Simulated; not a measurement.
# The complex V_Mg-Cl_F in MgF2 (P4_2/mnm) at charge −1, part 2 of 2

Wanted: the geometry of V_Mg-Cl_F at charge −1 in MgF2 (P4_2/mnm), and the states that it brings. We take a cell of 72 host atoms with 1 site emptied and Cl put on another atom's site.

Plane-wave PAW DFT, PBEsol; relaxation and single points of a defect supercell at fixed charge in a uniform background.

So far: Set-up; Relaxation, PBEsol.

### 3. Levels and charges at this geometry

Level of this step: plane-wave PAW DFT, PBEsol; single point of a charged defect supercell on the structure relaxed with PBEsol; PAW set soft_1.

Defect states can disperse in a cell of this size, so the energy is taken again at a 2×2×2 shifted mesh, on the relaxed structure. This run also reports how far each state near the gap is spread, and the spin density at the nuclei.

The sampling is now a 2×2×2 shifted mesh.

Contents of qm1_M1.point/input.yaml:

```yaml
crystal:
  checkpoint: "../qm1_M1.relax.run"
  host: checkpoint
total_charge: -1
basis:
  ecutwfc: 420
  xc_grid: 2
hamiltonian:
  xc: pbesol
  pseudopotentials: { kind: paw, paw: { folder: soft_1 }, xc_functional: pbe }
kpoints:
  mp_grid: { grid: [2, 2, 2], shift: [0.5, 0.5, 0.5] }
magnetization:
  spin_polarized: true
  initial_magnetization: 1
  spin_locking: { lock_magnetization: hard }
scf:
  occupations: { method: fermi_dirac, width: 0.01 }
  max_iter: 60
output:
  forces: true
  eigenvalues: true
  charged_corrections:
    epsilon: [2.03, 2.03, 2.06]
    static_epsilon: [5.73, 5.73, 4.84]
    defect_position: [0.575866, 0.575866, 0.666667]
  eigenstates: { localisation: true }
  populations: true
  efg: {}
  band_densities: [{ bands: [v1, v1] }, { bands: [c1, c1] }]
  write_density: true
  write_potential: true
  volumetric_format: npy
checkpoint:
  read: "../qm1_M1.relax.run"
  write: "../qm1_M1.point.run"
  compress: false
  write_wavefunctions: false
  write_every: 100000
```

Command:

```console
> dft run input.yaml --threads 4 --pin off --max-ram 15073MiB --backend cpu --events-out ev --progress --plain --runs-dir out
```

Numbers of over 12 decimals in the logs are rounded to 6 here.

Output:

```text
[...]
crystal.checkpoint: the structure is that of <dir>, a `relax` run, at its step 7: its result, under pbesol at a charge of -1 e; 71 atoms read, 0 with a starting moment; crystal.structure_sha256 for this input is
[...]
Crystal: 71 atoms, lattice volume = 791.292 Å³
Basis set: ecut = 420 eV, 15483 PW (Γ), exchange–correlation on 128×128×128 points (8 copies of the dense FFT grid, shifted against one another)
Bands: 355, of which v1, the nominal top of the filled ones, is band 284 counted from 1 (283 counted from 0)
Symmetry: 1 space group operations
[...]
k-points: 4 of 8 (time reversal used)
[...]
Stability of the state it starts from, as read at its close in the collinear treatment: not read negative (Ritz values of 1 − χ₀K, real part plus size of imaginary part, from 1.0 to 1.1, by its mixing steps under no symmetry); [...]
Starting moments: Σ|m| = 1 μB on 71 of 71 sites; this step starts from the density that it was given
[...]
iter 1 solved again at ethr=5.29e-8 eV; its pass at ethr=3.10e-3 eV (dr2=3.00e-4 eV) is discarded
[...]
SCF iter   6: F=-82764.965284 eV  HF=-82764.965284 eV  |F-HF|=2.33e-9  |Δ(HF+E_count)|=  4.66e-10  Δρ=5.84e-7 (↑3.56e-7 ↓5.84e-7)  dr2=4.53e-9  dr2_m=4.00e-10  M=1.000 μB ∫|m|=1.076 μB  ethr=1.67e-12  ⟨swp⟩=7.0  Hψ=14032  notcnv=0
SCF 1 converged in 6 iterations: F = -82764.965284 eV  dr2 = 4.53e-9
[...]
SCF converged after 6 iterations
[...]
Magnetization: 1.0000 μB (284.0000 up, 283.0000 down)
Absolute magnetization: 1.0771 μB (∫|ρ↑−ρ↓|, with the PAW one-centre terms)
[...]
Per-site moments (μB) at R_I (Å): [(-9.425646130581651e-6, 0.812757), (7.999212424560625e-7, 0.813657), (0.00178242, 0.812776), [... 68 left out ...]
Free energy (F): -82764.965284 eV
[...]
Internal energy: -82764.965284 eV  (E = F + TS)
E sigma→0 (E₀):  -82764.965284 eV
Entropy (-TS):   -0.000000 eV (-0.000 meV/atom)
Fermi energy:    3.354452 (↑ 6.303874, ↓ 3.354452) eV
[...]
--- Forces (eV/Å), atoms counted from 1 ---
  atom   1  Mg    -0.00347582    -0.00320681     0.00053746
  atom   2  Mg     0.00019174     0.00100990     0.00200807
  [... 12 atoms left out ...]
  atom  15  F      0.00031386     0.00049379     0.00034325
  [... 12 atoms left out ...]
  atom  28  F     -0.00314341     0.00093734    -0.00254179
  [... 5 atoms left out ...]
  atom  34  F     -0.00286148    -0.00155502     0.00160654
  [... 13 atoms left out ...]
  atom  48  F     -0.00244248    -0.00048921    -0.00030015
  [... 5 atoms left out ...]
  atom  54  F     -0.00080407    -0.00250715     0.00337098
  [... 1 atom left out ...]
  atom  56  Mg     0.00503370     0.00273340    -0.00364086
  [... 4 atoms left out ...]
  atom  61  Mg    -0.00016013    -0.00013122     0.00551344
  atom  62  Mg     0.00255426     0.00616469     0.00390457
  [... 4 atoms left out ...]
  atom  67  Mg    -0.00038019    -0.00077590    -0.00548839
  [... 2 atoms left out ...]
  atom  70  Cl    -0.00169837    -0.00295506     0.00036823
  [... 1 atom left out ...]
  max |Σ_I F_I| component: 1.78e-5 eV/Å
--- PAW observables at the nuclei: V_zz in 10²¹ V/m², potentials from the cell's mean, atoms counted from 1 ---
  [... 28 lines on atoms farther from the defect left out ...]
  atom  15  F  V_zz =    +3.655028   η = 0.4868   by run symmetry: allowed
            electrostatic potential = -737.055469 V   contact ρ = 3115.212796 e/Å³   contact ρ_s (e/Å³): all electrons -0.002176, valence -0.002220
  [... 24 lines on atoms farther from the defect left out ...]
  atom  28  F  V_zz =    -4.609348   η = 0.7239   by run symmetry: allowed
[...]
atom  34  F  V_zz =    -5.162006   η = 0.3659   by run symmetry: allowed
[...]
atom  48  F  V_zz =    -5.148327   η = 0.3731   by run symmetry: allowed
[...]
atom  54  F  V_zz =    -4.601646   η = 0.7288   by run symmetry: allowed
[...]
atom  56  Mg V_zz =    +0.755904   η = 0.4050   by run symmetry: allowed
[...]
atom  61  Mg V_zz =    +0.813270   η = 0.0616   by run symmetry: allowed
[...]
atom  62  Mg V_zz =    +0.754872   η = 0.4042   by run symmetry: allowed
[...]
atom  67  Mg V_zz =    +0.816024   η = 0.0659   by run symmetry: allowed
[...]
atom  70  Cl V_zz =   +33.444994   η = 0.1043   by run symmetry: allowed
[...]
F Makov-Payne    = n/a  (the rows are of the electrons' constant alone; dft place-levels tells what screens the charge)
[...]
--- Band table (eV; the first three rows and the last of 8) ---
[...]
[... further k-points left out ...]
--- Löwdin populations: 71 sites ---
  site symbol       q [e]    m [muB]
     0     Mg      8.3462    -0.0000
     1     Mg      8.3463    -0.0000
  [... 12 atoms left out ...]
    14      F      7.7856     0.0001
  [... 12 atoms left out ...]
    27      F      7.7419     0.0684
  [... 5 atoms left out ...]
    33      F      7.7291     0.0849
  [... 13 atoms left out ...]
    47      F      7.7294     0.0845
  [... 5 atoms left out ...]
    53      F      7.7422     0.0682
  [... 1 atom left out ...]
    55     Mg      8.3460    -0.0008
  [... 4 atoms left out ...]
    60     Mg      8.3738    -0.0020
    61     Mg      8.3460    -0.0008
  [... 4 atoms left out ...]
    66     Mg      8.3738    -0.0020
  [... 2 atoms left out ...]
    69     Cl      7.1174     0.6524
  [... 1 atom left out ...]
  spilling = 0.004380 (of n_electrons = 567.000000)
--- Band densities, each state counted as filled ---
  window                                       electrons  max residual (eV)  cut levels
  bands: [v1, v1]                    1.000000 + 1.000000             6.2e-5           0
  bands: [c1, c1]                    1.000000 + 1.000000             3.6e-5           0
```

It took 3.6 min on 4 threads of Arm Neoverse V2, shared host; peak memory 5.3 GiB.

In the SCF lines HF is the Harris–Foulkes energy and dr2 the Hartree energy of the density residual, in eV; the loop may stop once dr2 is under the threshold and the program's other checks hold. Hψ counts applications of the Hamiltonian.

Under PBEsol at a 2×2×2 shifted mesh the largest force component on this structure is 0.01 eV/Å.

From eigenstates.tsv, first k-point; energies on the run's zero. The participation number counts the atoms that a state is spread over, of 71; bands count from 0.

```csv
spin,band,energy (eV),occupation,participation,largest share on,share
down,277,2.318,1.00,4.4,F54,0.37
down,278,2.395,1.00,6.1,F28,0.21
down,279,2.591,1.00,2.5,F15,0.62
down,280,2.737,1.00,1.7,F15,0.75
down,281,3.020,1.00,4.2,Cl70,0.44
down,282,3.196,1.00,3.9,Cl70,0.46
down,283,3.513,0.00,2.6,Cl70,0.60
down,284,9.667,0.00,66.8,F68,0.02
down,285,10.855,0.00,55.0,F35,0.02
down,286,10.903,0.00,51.8,F68,0.04
down,287,11.024,0.00,50.5,F57,0.05
up,278,2.328,1.00,6.3,F28,0.21
up,279,2.575,1.00,2.3,F15,0.65
up,280,2.678,1.00,5.6,Cl70,0.33
up,281,2.731,1.00,1.8,F15,0.74
up,282,2.784,1.00,4.5,Cl70,0.42
up,283,2.949,1.00,4.0,Cl70,0.45
up,284,9.660,0.00,66.8,F68,0.02
up,285,10.843,0.00,55.0,F35,0.02
up,286,10.894,0.00,51.5,F68,0.04
up,287,11.015,0.00,50.8,F57,0.04
up,288,11.886,0.00,54.6,F42,0.03
```

Under PBEsol at the first k-point of a 2×2×2 shifted mesh, the highest filled state is spin down, spread over 4 of 71 atoms, and the lowest empty one, 0.32 eV above it, is spin down, spread over 3 of 71 atoms.

Löwdin populations of the atoms near the centre, and their excess over far atoms of the same element, which can also hold differences between inequivalent host sites (the log counts sites from 0):

```csv
atom,distance from the centre (Å),electrons,excess
Cl70,0.42,7.117,-
F48,2.45,7.729,-0.048
F34,2.46,7.729,-0.049
F54,2.48,7.742,-0.036
F28,2.48,7.742,-0.036
Mg61,2.83,8.374,0.027
Mg67,2.83,8.374,0.027
F15,3.05,7.786,0.008
```

The largest moments in the atoms' spheres: Cl70 0.52, F34 0.08, F48 0.08, F28 0.06, F54 0.06, F64 0.01 μB.

Contact couplings A = (2/3) μ0 ge μB gN μN ρs / (2S h), for each element's most abundant magnetic isotope:

```csv
atom,isotope,distance from the centre (Å),contact spin density (e/Å³),A (MHz)
F34,19F,2.46,0.104,65.0
F48,19F,2.45,0.103,64.4
F28,19F,2.48,0.0733,45.7
F54,19F,2.48,0.0728,45.4
F64,19F,3.37,0.0172,10.7
F71,19F,3.38,0.0170,10.6
F69,19F,3.38,0.0126,7.9
F66,19F,3.38,0.0126,7.8
Cl70,35Cl,0.42,0.109,7.1
F68,19F,3.53,-0.00949,-5.9
```

Spin density in the ab plane at fractional z = 0.667, through the centre, with atoms of Mg and F and Cl within 0.45 Å of it.

Values in e/Å³, 13 rows by 16 columns, each cell a mean:
```
0.00 0.00 0.00 0.00 0.00 0.00 0.00 0.00 0.00 0.00 0.00 0.00 0.00 0.00 0.00 0.00
0.00 0.00 0.00 0.00 0.00 0.00 0.00 0.00 0.00 0.00 0.00 0.00 0.00 0.00 0.00 0.00
0.00 0.00 0.00 0.00 0.00 0.00 0.00 0.00 0.00 0.01 0.00 0.00 0.00 0.00 0.00 0.00
0.00 0.00 0.00 0.00 0.00 0.00 0.00 0.01 0.06 0.12 0.03 0.00 0.00 0.00 0.00 0.00
0.00 0.00 0.00 0.00 0.00 0.00 0.00 0.02 0.18 0.31 0.07 0.05 0.01 0.00 0.00 0.00
0.00 0.00 0.00 0.00 0.00 0.00 0.00 0.00 0.02 0.06 0.35 0.15 0.02 0.00 0.00 0.00
0.00 0.00 0.00 0.00 0.00 0.00 0.00 0.00 0.00 0.03 0.07 0.03 0.01 0.00 0.00 0.00
0.00 0.00 0.00 0.00 0.00 0.00 0.00 0.00 0.00 0.00 0.00 0.00 0.00 0.00 0.00 0.00
0.00 0.00 0.00 0.00 0.00 0.00 0.00 0.00 0.00 0.00 0.00 0.00 0.00 0.00 0.00 0.00
0.00 0.00 0.00 0.00 0.00 0.00 0.00 0.00 0.00 0.00 0.00 0.00 0.00 0.00 0.00 0.00
0.00 0.00 0.00 0.00 0.00 0.00 0.00 0.00 0.00 0.00 0.00 0.00 0.00 0.00 0.00 0.00
0.00 0.00 0.00 0.00 0.00 0.00 0.00 0.00 0.00 0.00 0.00 0.00 0.00 0.00 0.00 0.00
0.00 0.00 0.00 0.00 0.00 0.00 0.00 0.00 0.00 0.00 0.00 0.00 0.00 0.00 0.00 0.00
```
Columns run along a (9.3 Å), rows up along b (9.3 Å). Atoms in or near the plane, at fractional coordinates: Mg at (0.00, 0.00), F at (0.34, 0.34), F at (0.15, 0.15), Mg at (0.00, 0.50), F at (0.35, 0.85), F at (0.15, 0.66), Mg at (0.50, 0.00), F at (0.85, 0.35), F at (0.66, 0.15), F at (0.84, 0.85), Cl at (0.61, 0.61).

Electrostatic potential energy in the ab plane at fractional z = 0.667, through the centre, with atoms of Mg and F and Cl within 0.45 Å of it. With pseudopotentials it is smooth inside the atoms' cores, unlike the true potential.

Ten even steps from '_' (-45 eV) to '@' (12 eV), each cell a mean:
```
__..**%%@@@@@@@@@@@@%%==____..##%%@@@@@@@@@@@@%%==__
==**%%%%@@@@@@@@##**%%##++==**%%@@@@@@@@@@%%##%%##++
%%%%%%@@@@@@@@##::..==%%%%%%%%@@@@@@@@@@##--::==%%%%
@@@@@@@@@@@@@@++..__--%%@@@@@@@@@@@@@@@@++..__--%%@@
@@@@@@@@@@@@@@%%==--**@@@@@@@@@@@@@@@@@@##--::++@@@@
@@@@@@@@@@@@@@@@%%%%@@@@@@@@@@@@@@@@@@@@%%%%%%@@@@@@
@@@@%%++++##@@@@@@@@@@@@@@@@%%%%%%%%%%@@@@@@@@@@@@@@
@@@@++....==%%@@@@@@@@@@@@%%**----++%%@@@@@@@@@@@@@@
%%%%++....==@@@@@@@@@@@@@@##--....::**%%@@@@@@@@@@%%
**####++++%%@@@@@@@@@@@@@@##::....::**%%@@@@@@%%%%##
..--##%%@@@@@@@@@@@@@@@@@@%%++::::==##@@@@@@@@%%**::
____++%%@@@@@@@@@@@@@@@@@@@@%%####%%@@@@@@@@@@%%==__
__..**%%@@@@@@@@@@@@@@@@@@@@@@@@@@@@@@@@@@@@@@%%++__
--++%%%%@@@@@@@@%%%%@@@@@@@@@@@@@@@@@@@@@@%%##%%##++
%%%%%%@@@@@@@@##----**@@@@@@@@@@@@@@@@@@%%--::==%%%%
@@@@@@@@@@@@@@++....--@@@@@@@@@@@@@@@@@@##..__::##@@
@@@@@@@@@@@@@@##--::**@@@@@@@@@@@@@@@@@@%%==::==%%@@
@@@@@@@@@@@@@@@@%%%%@@@@@@@@@@@@@@@@@@@@@@%%%%@@@@@@
@@@@@@****%%@@@@@@@@@@@@@@@@@@@@##**##@@@@@@@@@@@@@@
@@@@**::..==%%@@@@@@@@@@@@@@@@##::..--%%@@@@@@@@@@@@
%%%%++..__--%%@@@@@@@@@@%%%%%%**..__::%%@@@@@@@@@@%%
######====##@@@@@@@@%%%%##**##%%==--**@@@@@@@@%%%%##
..--##%%@@@@@@@@@@@@%%++..__--##%%@@@@@@@@@@@@%%**..
____**%%@@@@@@@@@@@@##::______**%%@@@@@@@@@@@@##--__
```
Columns run along a (9.3 Å; values clipped at the 3rd and 97th percentile), rows up along b (9.3 Å). Atoms in or near the plane, at fractional coordinates: Mg at (0.00, 0.00), F at (0.34, 0.34), F at (0.15, 0.15), Mg at (0.00, 0.50), F at (0.35, 0.85), F at (0.15, 0.66), Mg at (0.50, 0.00), F at (0.85, 0.35), F at (0.66, 0.15), F at (0.84, 0.85), Cl at (0.61, 0.61).

Valence density in the ab plane at fractional z = 0.667, through the centre, with atoms of Mg and F and Cl within 0.45 Å of it. It is the smooth field of the valence electrons, not physical close to the nuclei.

Values in e/Å³, 13 rows by 16 columns, each cell a mean:
```
 6  0  0  0  0  1  0  3  5  0  0  0  0  0  0  3
 0  0  0  0  1  8  4  0  0  0  0  0  1  7  3  0
 0  0  0  0  1  4  2  0  0  0  0  0  1  5  2  0
 0  1  3  1  0  0  0  0  0  0  0  0  0  0  0  0
 0  2  9  2  0  0  0  0  1  1  1  1  0  0  0  0
 3  1  1  0  0  0  0  0  1  1  1  0  0  0  0  1
15  1  0  0  0  0  0  0  0  0  0  0  0  0  0  7
 1  0  0  0  1  2  1  0  0  0  0  0  0  2  1  1
 0  0  0  0  2  9  4  0  0  0  0  0  1  8  5  0
 0  0  0  0  0  1  1  0  0  0  0  0  0  1  1  0
 0  2  7  2  0  0  0  0  0  1  6  3  0  0  0  0
 0  1  5  2  0  0  0  0  0  1  5  2  0  0  0  0
12  1  0  0  0  0  0  8 12  1  0  0  0  0  0  7
```
Columns run along a (9.3 Å), rows up along b (9.3 Å). Atoms in or near the plane, at fractional coordinates: Mg at (0.00, 0.00), F at (0.34, 0.34), F at (0.15, 0.15), Mg at (0.00, 0.50), F at (0.35, 0.85), F at (0.15, 0.66), Mg at (0.50, 0.00), F at (0.85, 0.35), F at (0.66, 0.15), F at (0.84, 0.85), Cl at (0.61, 0.61).

### 4. Results

| Quantity | Value |
| --- | --- |
| charge | −1 |
| total moment | 1.00 μB, locked in the input |
| energy gained in the first finished relaxation of this state as set up | 3.84 eV, from the randomly displaced start |
| largest displacement from the ideal sites | 0.57 Å |
| atoms nearest to the centre | Cl 0.42, F 2.45, F 2.46, F 2.48, F 2.48, Mg 2.83, Mg 2.83 Å |
| highest filled state at the first k-point | spin down, spread over 4 of 71 atoms |
| lowest empty state at the first k-point | 0.32 eV above it, spin down, spread over 3 of 71 atoms |
| largest moment in an atom's sphere | 0.52 μB on Cl70 |
| largest contact hyperfine coupling | 65 MHz (19F, F34) |

In words: At charge −1 the cell relaxes by 3.84 eV from its start (a figure that depends in part on that start) in its first finished relaxation; after the last one (PBEsol) atoms stand up to 0.57 Å from the ideal sites; at the first k-point the highest filled state is spread over 4 of 71 atoms and the lowest empty one lies 0.32 eV above it. The energy fell by 3.838 eV from the randomly displaced start; against the sites as typed, Cl70 ends farthest off, by 0.57 Å, once the mean shift is taken out. Limits: PBEsol makes the gap too small and tends to spread out bound carriers.

[Logs are printed without paths, hosts, clocks, repeated set-up lines and the standing remarks that a program may print on its own settings, such as how far it seeks lower states.]

[Hosts, paths, dates, database ids (printed as entryN), source tags and the programs' standing remarks are cut or masked in the printed files.]

[A defect's name tells the site on which it was built; relaxed atoms can leave that site.]

[For some hosts the program warned that the k-mesh of the response run may be too coarse for force constants and the static dielectric constant; such warnings are not shown here.]
